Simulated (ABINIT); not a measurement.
# Quasiparticle gap of WO3 (Pm-3m) in ABINIT, part 2 of 3

Wanted: ground state, empty states, screening and self-energy for WO3 (Pm-3m).

ABINIT 10.8.3; LDA and many-body steps on it, plane waves. Known limits of the many-body steps: not at the basis limit; no spin-orbit coupling; coarse k mesh.

So far. Step 2 (Ground state): The gap is indirect, with the least direct gap 1.06 eV higher.

## (3) Bands along the symmetry lines

Level of this step: DFT, LDA, plane waves, norm-conserving pseudopotentials (ABINIT).

The cheap functional maps the bands first; the places of the edges decide which points the dearer methods must see.

File run.abi:

```
acell 3*1.0 Angstrom
rprim 
  3.806204750000 0.000000000000 0.000000000000
  0.000000000000 3.806204750000 0.000000000000
  0.000000000000 0.000000000000 3.806204750000
ntypat 2
znucl 74 8
natom 4
typat 1 2 2 2
xred 
  0.000000000000 0.000000000000 0.000000000000
  0.000000000000 0.000000000000 0.500000000000
  0.000000000000 0.500000000000 0.000000000000
  0.500000000000 0.000000000000 0.000000000000
pp_dirpath "pseudos"
pseudos "W.upf, O.upf"
ecut 36
iscf -2
irdden 1
kptopt 0
nkpt 50
kpt 
  0.00000000 0.00000000 0.00000000
  0.00000000 0.06250000 0.00000000
  0.00000000 0.12500000 0.00000000
  0.00000000 0.18750000 0.00000000
  0.00000000 0.25000000 0.00000000
  0.00000000 0.31250000 0.00000000
  0.00000000 0.37500000 0.00000000
  0.00000000 0.43750000 0.00000000
  0.00000000 0.50000000 0.00000000
  0.06250000 0.50000000 0.00000000
  0.12500000 0.50000000 0.00000000
  0.18750000 0.50000000 0.00000000
  0.25000000 0.50000000 0.00000000
  0.31250000 0.50000000 0.00000000
  0.37500000 0.50000000 0.00000000
  0.43750000 0.50000000 0.00000000
  0.50000000 0.50000000 0.00000000
  0.43750000 0.43750000 0.00000000
  0.37500000 0.37500000 0.00000000
  0.31250000 0.31250000 0.00000000
  0.25000000 0.25000000 0.00000000
  0.18750000 0.18750000 0.00000000
  0.12500000 0.12500000 0.00000000
  0.06250000 0.06250000 0.00000000
  0.00000000 0.00000000 0.00000000
  0.06250000 0.06250000 0.06250000
  0.12500000 0.12500000 0.12500000
  0.18750000 0.18750000 0.18750000
  0.25000000 0.25000000 0.25000000
  0.31250000 0.31250000 0.31250000
  0.37500000 0.37500000 0.37500000
  0.43750000 0.43750000 0.43750000
  0.50000000 0.50000000 0.50000000
  0.43750000 0.50000000 0.43750000
  0.37500000 0.50000000 0.37500000
  0.31250000 0.50000000 0.31250000
  0.25000000 0.50000000 0.25000000
  0.18750000 0.50000000 0.18750000
  0.12500000 0.50000000 0.12500000
  0.06250000 0.50000000 0.06250000
  0.00000000 0.50000000 0.00000000
  0.50000000 0.50000000 0.50000000
  0.50000000 0.50000000 0.43750000
  0.50000000 0.50000000 0.37500000
  0.50000000 0.50000000 0.31250000
  0.50000000 0.50000000 0.25000000
  0.50000000 0.50000000 0.18750000
  0.50000000 0.50000000 0.12500000
  0.50000000 0.50000000 0.06250000
  0.50000000 0.50000000 0.00000000
istwfk *1
nband 27
nbdbuf 6
tolwfr 1e-07
nstep 50
prtwf 0
prtvol 0
indata_prefix "in"
outdata_prefix "out"
tmpdata_prefix "tmp"
```

Launch:

```
$ OMP_NUM_THREADS=1 mpirun -n 4 abinit run.abi > log
```

Numbers of over 12 decimals in the logs are rounded to 6 here.

The program printed:

```text
.Version 10.8.3 of ABINIT. v10.8.2 released Aug 2026.

 Symmetries : space group Pm -3 m (#221); Bravais cP (primitive cubic)
[... echo of the input left out ...]
== DATASET  1 ==================================================================
-   mpi_nproc: 4, omp_nthreads: 1 (-1 if OMP is not activated)

--- !DatasetInfo
iteration_state: {dtset: 1, }
dimensions: {natom: 4, nkpt: 50, mband: 27, nsppol: 1, nspinor: 1, nspden: 1, mpw: 3887, }
cutoff_energies: {ecut:  36.0, pawecutdg:  -1.0, }
electrons: {nelect:   3.20000000E+01, charge:   0.00000000E+00, occopt:   1.00000000E+00, tsmear:   1.00000000E-02, }

 Real(R)+Recip(G) space primitive vectors, cartesian coordinates (Bohr,Bohr^-1):
 R(1)=  7.1926846  0.0000000  0.0000000  G(1)=  0.1390301  0.0000000  0.0000000
 R(2)=  0.0000000  7.1926846  0.0000000  G(2)=  0.0000000  0.1390301  0.0000000
 R(3)=  0.0000000  0.0000000  7.1926846  G(3)=  0.0000000  0.0000000  0.1390301
 Unit cell volume ucvol=  3.7211146E+02 bohr^3
 Angles (23,13,12)=  9.00000000E+01  9.00000000E+01  9.00000000E+01 degrees

 getcut: wavevector=  0.0000  0.0000  0.0000  ngfft=  40  40  40
         ecut(hartree)=     36.000   => boxcut(ratio)=   2.05898

--- Pseudopotential description ------------------------------------------------
- W Generated using ONCVPSP code by D. R. Hamann
- 74.00000  14.00000  180309                  znucl, zion, pspdat
12 -1012 3 -1 1380                            pspcod,pspxc,lmax,lloc,mmax
     nproj     2     2     2     2
  pspatm : epsatm=   11.27607432
         --- l  ekb(1:nproj) -->
             0   13.067706    1.861453
             1    9.142164    1.419943
             2    4.508223    0.515609
[...]
pspatm: atomic psp has been read  and splines computed

- O Generated using ONCVPSP code by D. R. Hamann
-  8.00000   6.00000  201201                  znucl, zion, pspdat
12 -1012 2 -1 926                             pspcod,pspxc,lmax,lloc,mmax
     nproj     2     2     1     0
  pspatm : epsatm=    6.27558587
         --- l  ekb(1:nproj) -->
[...]
2   -1.033686
 pspatm: atomic psp has been read  and splines computed

--------------------------------------------------------------------------------

================================================================================
 prteigrs : about to open file out_EIG
 Non-SCF case, kpt    1 (  0.00000  0.00000  0.00000), residuals and eigenvalues=
  5.84E-08  1.32E-08  3.22E-08  7.58E-08  8.36E-08  5.26E-08  9.31E-08  2.90E-08
  4.37E-08  3.70E-08  1.84E-08  6.20E-08  5.41E-08  1.83E-08  2.05E-08  3.80E-08
  2.87E-08  8.51E-08  5.83E-08  3.61E-08  3.07E-08  1.71E-08  6.28E-08  3.47E-07
[...]
-2.6210E+00 -1.3049E+00 -1.3049E+00 -1.3049E+00 -5.3834E-01 -5.0744E-01
 -5.0744E-01  1.2308E-02  1.2308E-02  1.2308E-02  8.4199E-02  8.4199E-02
[...]
Non-SCF case, kpt    3 (  0.00000  0.12500  0.00000), residuals and eigenvalues=
[...]
Non-SCF case, kpt   49 (  0.50000  0.50000  0.06250), residuals and eigenvalues=
[...]
Non-SCF case, kpt   50 (  0.50000  0.50000  0.00000), residuals and eigenvalues=
[...]
4.4301E-02  5.6534E-02  5.6534E-02  1.2705E-01  2.7753E-01  2.7753E-01
  3.2727E-01  3.8839E-01  5.0678E-01  5.7263E-01  5.7263E-01  5.8559E-01
[...]
--- !ResultsGS
iteration_state: {dtset: 1, }
comment   : Summary of ground state results
lattice_vectors:
- [  7.1926846,   0.0000000,   0.0000000, ]
- [  0.0000000,   7.1926846,   0.0000000, ]
- [  0.0000000,   0.0000000,   7.1926846, ]
lattice_lengths: [   7.19268,    7.19268,    7.19268, ]
lattice_angles: [ 90.000,  90.000,  90.000, ] # degrees, (23, 13, 12)
lattice_volume:   3.7211146E+02
convergence: {deltae:  0.000E+00, res2:  0.000E+00, residm:  9.944E-08, diffor:  0.000E+00, }
etotal    :  -1.25525933E+02
entropy   :   0.00000000E+00
fermie    :   1.27486584E-01
cartesian_stress_tensor: null
pressure_GPa: null
xred      :
- [  0.0000E+00,   0.0000E+00,   0.0000E+00,  W]
- [  0.0000E+00,   0.0000E+00,   5.0000E-01,  O]
- [  0.0000E+00,   5.0000E-01,   0.0000E+00,  O]
- [  5.0000E-01,   0.0000E+00,   0.0000E+00,  O]
cartesian_forces: null
force_length_stats: {min: null, max: null, mean: null, }

 Integrated electronic density in atomic spheres:
 ------------------------------------------------
 Atom  Sphere_radius  Integrated_density
[...]
================================================================================

 ----iterations are completed or convergence reached----

 Mean square residual over all n,k,spin=   45.845E-09; max=  99.436E-09
 reduced coordinates (array xred) for    4 atoms
[...]
cartesian coordinates (angstrom) at end:
    1      0.000000     0.000000     0.000000
    2      0.000000     0.000000     1.903102
    3      0.000000     1.903102     0.000000
    4      1.903102     0.000000     0.000000
 length scales=  1.889726125908  1.889726125908  1.889726125908 bohr
              =  1.000000000000  1.000000000000  1.000000000000 angstroms
 prteigrs : about to open file out_EIG
 Eigenvalues (hartree) for nkpt=  50  k points:
 kpt#   1, nband= 27, wtk=  1.00000, kpt=  0.0000  0.0000  0.0000 (reduced coord)
[...]
kpt#   2, nband= 27, wtk=  1.00000, kpt=  0.0000  0.0625  0.0000 (reduced coord)
[...]
kpt#   3, nband= 27, wtk=  1.00000, kpt=  0.0000  0.1250  0.0000 (reduced coord)
[...]
kpt#  49, nband= 27, wtk=  1.00000, kpt=  0.5000  0.5000  0.0625 (reduced coord)
[...]
0.65427    0.68351    0.72816
 kpt#  50, nband= 27, wtk=  1.00000, kpt=  0.5000  0.5000  0.0000 (reduced coord)
[...]
-0.12532   -0.07623   -0.00235   -0.00235    0.04430    0.05653    0.05653    0.12705
   0.27753    0.27753    0.32727    0.38839    0.50678    0.57263    0.57263    0.58559
   0.65341    0.68715    0.72558

== END DATASET(S) ==============================================================
================================================================================

 -outvars: echo values of variables after computation  --------
            nband          27
             nkpt          50
          spgroup         221
 [... the other variables as echoed above ...]

 Calculation completed.
```

The job ended after 22 s (4 MPI ranks of Arm Neoverse V1, shared host; peak memory 0.32 GiB; 88 s of CPU time).

Numbers from this step:

- gap: 0.5374 eV
- k of the valence top: 0.5, 0.5, 0.5
- k of the conduction bottom: 0, 0, 0
- least direct gap: 1.602 eV

The gap is 0.537 eV, as in the run before at this level.

Electronic bands along the path, in eV, zero at the top of the highest filled band:

| point | band 13 | band 14 | band 15 | band 16 | band 17 | band 18 | band 19 | band 20 |
| --- | --- | --- | --- | --- | --- | --- | --- | --- |
| Γ | -1.18 | -1.06 | -1.06 | -1.06 | 0.54 | 0.54 | 0.54 | 5.64 |
| halfway | -2.09 | -1.33 | -1.09 | -1.09 | 0.57 | 2.57 | 2.57 | 5.65 |
| X | -2.49 | -1.48 | -1.08 | -1.08 | 0.59 | 4.06 | 4.06 | 5.66 |
| halfway | -2.06 | -2.01 | -1.68 | -0.59 | 2.59 | 4.07 | 4.58 | 6.79 |
| M | -2.26 | -1.93 | -1.93 | -0.01 | 4.08 | 4.08 | 5.44 | 7.10 |
| halfway | -1.96 | -1.76 | -1.70 | -0.75 | 2.49 | 2.66 | 3.43 | 6.60 |
| Γ | -1.18 | -1.06 | -1.06 | -1.06 | 0.54 | 0.54 | 0.54 | 5.64 |
| halfway | -3.99 | -0.92 | -0.92 | -0.62 | 3.25 | 3.54 | 3.54 | 8.88 |
| R | -5.44 | 0.00 | 0.00 | 0.00 | 5.46 | 5.46 | 5.46 | 8.74 |
| halfway | -3.99 | -0.81 | -0.80 | -0.47 | 3.45 | 4.52 | 4.68 | 9.26 |
| X | -2.49 | -1.48 | -1.08 | -1.08 | 0.59 | 4.06 | 4.06 | 5.66 |
| jump to R | -5.44 | 0.00 | 0.00 | 0.00 | 5.46 | 5.46 | 5.46 | 8.74 |
| halfway | -4.76 | -0.62 | -0.62 | -0.01 | 4.61 | 4.61 | 5.45 | 9.43 |
| M | -2.26 | -1.93 | -1.93 | -0.01 | 4.08 | 4.08 | 5.44 | 7.10 |

## (4) Empty states on the mesh, 4×4×4 mesh, 188 bands

The sums over transitions need many empty states on a uniform mesh; this step solves for them.

File run.abi:

```
acell 3*1.0 Angstrom
rprim 
  3.806204750000 0.000000000000 0.000000000000
  0.000000000000 3.806204750000 0.000000000000
  0.000000000000 0.000000000000 3.806204750000
ntypat 2
znucl 74 8
natom 4
typat 1 2 2 2
xred 
  0.000000000000 0.000000000000 0.000000000000
  0.000000000000 0.000000000000 0.500000000000
  0.000000000000 0.500000000000 0.000000000000
  0.500000000000 0.000000000000 0.000000000000
pp_dirpath "pseudos"
pseudos "W.upf, O.upf"
ecut 36
ngkpt 4 4 4
nshiftk 1
shiftk 0 0 0
kptopt 1
chksymbreak 0
irdden 1
istwfk *1
nband 188
prtvol 0
optdriver 6
gwr_task "HDIAGO"
paral_kgb 0
occopt 1
indata_prefix "in"
outdata_prefix "out"
tmpdata_prefix "tmp"
```

The program printed:

```text
[banner, memory and clock lines left out]
.Version 10.8.3 of ABINIT. v10.8.2 released Aug 2026.

 Symmetries : space group Pm -3 m (#221); Bravais cP (primitive cubic)
[... echo of the input left out ...]
== DATASET  1 ==================================================================
-   mpi_nproc: 4, omp_nthreads: 1 (-1 if OMP is not activated)

--- !DatasetInfo
iteration_state: {dtset: 1, }
dimensions: {natom: 4, nkpt: 10, mband: 188, nsppol: 1, nspinor: 1, nspden: 1, mpw: 3887, }
cutoff_energies: {ecut:  36.0, pawecutdg:  -1.0, }
electrons: {nelect:   3.20000000E+01, charge:   0.00000000E+00, occopt:   1.00000000E+00, tsmear:   1.00000000E-02, }

.Using double precision arithmetic; gwpc =  8

- Reading GS density from: in_DEN

--- Pseudopotential description ------------------------------------------------
- W Generated using ONCVPSP code by D. R. Hamann
- 74.00000  14.00000  180309                  znucl, zion, pspdat
12 -1012 3 -1 1380                            pspcod,pspxc,lmax,lloc,mmax
     nproj     2     2     2     2
  pspatm : epsatm=   11.27607432
         --- l  ekb(1:nproj) -->
             0   13.067706    1.861453
             1    9.142164    1.419943
             2    4.508223    0.515609
             3   39.053655    1.175392
 pspatm: atomic psp has been read  and splines computed

- O Generated using ONCVPSP code by D. R. Hamann
-  8.00000   6.00000  201201                  znucl, zion, pspdat
12 -1012 2 -1 926                             pspcod,pspxc,lmax,lloc,mmax
     nproj     2     2     1     0
  pspatm : epsatm=    6.27558587
         --- l  ekb(1:nproj) -->
             0    6.026028    0.816167
             1   -4.798959   -1.172522
             2   -1.033686
 pspatm: atomic psp has been read  and splines computed

   9.63290622E+02                                ecore*ucvol(ha*bohr**3)

 Total charge density [el/Bohr^3]
)     Maximum=    9.3561E-01  at reduced coord.    0.5000    0.9500    0.9500
)     Minimum=    3.4363E-04  at reduced coord.    0.5000    0.5000    0.5000
   Integrated=    3.2000E+01

 === KS gaps after direct diagonalization ===
 Indirect band gap semiconductor
 Fundamental gap:     0.538 (eV)
   VBM:     3.469 (eV) at k: [ 5.0000E-01,  5.0000E-01,  5.0000E-01]
   CBM:     4.007 (eV) at k: [ 0.0000E+00,  0.0000E+00,  0.0000E+00]
 Direct gap:         1.602 (eV) at k: [ 0.0000E+00,  0.0000E+00,  0.0000E+00]

== END DATASET(S) ==============================================================

 -outvars: echo values of variables after computation  --------
           etotal      0.0000000000E+00
            nband         188
             nkpt          10
          spgroup         221
 [... the other variables as echoed above ...]

 Calculation completed.
```

Elapsed: 2 min, on 4 MPI ranks; peak memory 3.4 GiB; 7.8 min of CPU time.

This step gave:

| Item | Value |
| --- | --- |
| gap | 0.5376 eV |
| k of the valence top | 0.5, 0.5, 0.5 |
| k of the conduction bottom | 0, 0, 0 |
| least direct gap | 1.602 eV |
| k points computed | 10 |
| lowest point of the top converged band, above the valence top | 111.3752 eV |

On this mesh the gap is 0.538 eV.

## (5) Screening, 4×4×4 mesh, 180 bands, screening to 225.9 eV

The RPA dielectric matrix is built and inverted for each q.

This step: RPA screening on LDA, plane waves, norm-conserving pseudopotentials.

run.abi, as its differences from that of step 4:

```diff
@@ -22,10 +22,11 @@
 chksymbreak 0
-irdden 1
 istwfk *1
-nband 188
-prtvol 0
-optdriver 6
-gwr_task "HDIAGO"
-paral_kgb 0
 occopt 1
+irdwfk 1
+optdriver 3
+nband 180
+ecuteps 8.3
+inclvkb 2
+awtr 1
+symchi 1
 indata_prefix "in"
```

The program printed:

```text
.Version 10.8.3 of ABINIT. v10.8.2 released Aug 2026.

 Symmetries : space group Pm -3 m (#221); Bravais cP (primitive cubic)
[... echo of the input left out ...]
== DATASET  1 ==================================================================
-   mpi_nproc: 4, omp_nthreads: 1 (-1 if OMP is not activated)

--- !DatasetInfo
iteration_state: {dtset: 1, }
dimensions: {natom: 4, nkpt: 10, mband: 180, nsppol: 1, nspinor: 1, nspden: 1, mpw: 3887, }
cutoff_energies: {ecut:  36.0, pawecutdg:  -1.0, }
electrons: {nelect:   3.20000000E+01, charge:   0.00000000E+00, occopt:   1.00000000E+00, tsmear:   1.00000000E-02, }

 SCREENING: Calculation of the susceptibility and dielectric matrices

 Based on a program developped by R.W. Godby, V. Olevano, G. Onida, and L. Reining.
 Incorporated in ABINIT by V. Olevano, G.-M. Rignanese, and M. Torrent.
.Using double precision arithmetic ; gwpc =  8

[... cell and pseudopotentials left out ...]
--------------------------------------------------------------------------------

 ==== K-mesh for the wavefunctions ====
 Number of points in the irreducible wedge :    10
[... list of points left out ...]
 Together with 48 symmetry operations and time-reversal symmetry
 yields    64 points in the full Brillouin Zone.

 ==== Q-mesh for the screening function ====
 Number of points in the irreducible wedge :    10
[... list of points left out ...]
 Together with 48 symmetry operations and time-reversal symmetry
 yields    64 points in the full Brillouin Zone.

 setmesh: FFT mesh size selected  =    30x   30x   30
          total number of points  =        27000

 vcoul_init : cutoff-mode = AUXILIARY_FUNCTION
 q-points for optical limit:   1
     1)      0.000010    0.000020    0.000030

- screening: taking advantage of time-reversal symmetry
- Maximum band index for partially occupied states nbvw = 16
- Remaining bands to be divided among processors   nbcw = 164
- Number of bands treated by each node ~41

 Number of electrons calculated from density =   32.0000; Expected =   32.0000
 average of density, n =  0.085996
 r_s =    1.4054
 omega_plasma =   28.2875 [eV]

 calculating chi0 at frequencies [eV] :
  1    0.000000E+00    0.000000E+00
  2    0.000000E+00    2.828747E+01

--------------------------------------------------------------------------------
  q-point number  1        q = ( 0.000000, 0.000000, 0.000000) [r.l.u.]
--------------------------------------------------------------------------------
[... chi0 elements left out ...]
 For q-point:  0.000010 0.000020 0.000030
  dielectric constant =  16.5212
  dielectric constant without local fields =  17.2726

  Average fulfillment of the sum rule on Im[epsilon] for q-point    1 :     80.13  [%]
[... wings left out ...]
  q-point number  2        q = ( 0.250000, 0.000000, 0.000000) [r.l.u.]
--------------------------------------------------------------------------------
[... chi0 elements left out ...]
  Average fulfillment of the sum rule on Im[epsilon] for q-point    2 :     90.20  [%]

 [... 8 further q-points ...]
```

It took 2.6 min on 4 MPI ranks; peak memory 1.6 GiB; 10 min of CPU time.

Numbers from this step:

```yaml
eps_infinity_with_local_fields_on_this_mesh_along_the_program_s_q_direction: 16.52
the_same_without_local_fields: 17.27
plasma_frequency: 28.29 eV
plane_waves_in_the_screening_matrix: 437
```

Local fields lower ε∞ by 4 %. On a Γ-centred mesh this coarse the value itself is usually too large, while a short band sum pulls it down.

(Continued in part 3 of 3.)

[Paths, hosts, dates, memory and timing lines, banners, echoed tables and standing remarks are left out of the program output.]

[Logs are printed without paths, hosts, clocks, repeated set-up lines and the standing remarks that a program may print on its own settings, such as how far it seeks lower states.]

[Runs of the session that timed out or met a known fault of the program may be left out.]

[Hosts, paths, dates, database ids (printed as entryN), source tags and the programs' standing remarks are cut or masked in the printed files.]

[G0W0 gaps are taken among the corrected bands and points alone; a level outside them can change the order at an edge.]

[Where the unnamed code stands beside ABINIT at settings called matched, ABINIT's density can come from a denser mesh and the files from another edition; pairs whose starting gaps differed by over 0.03 eV were left out, so agreement reads better than it is.]
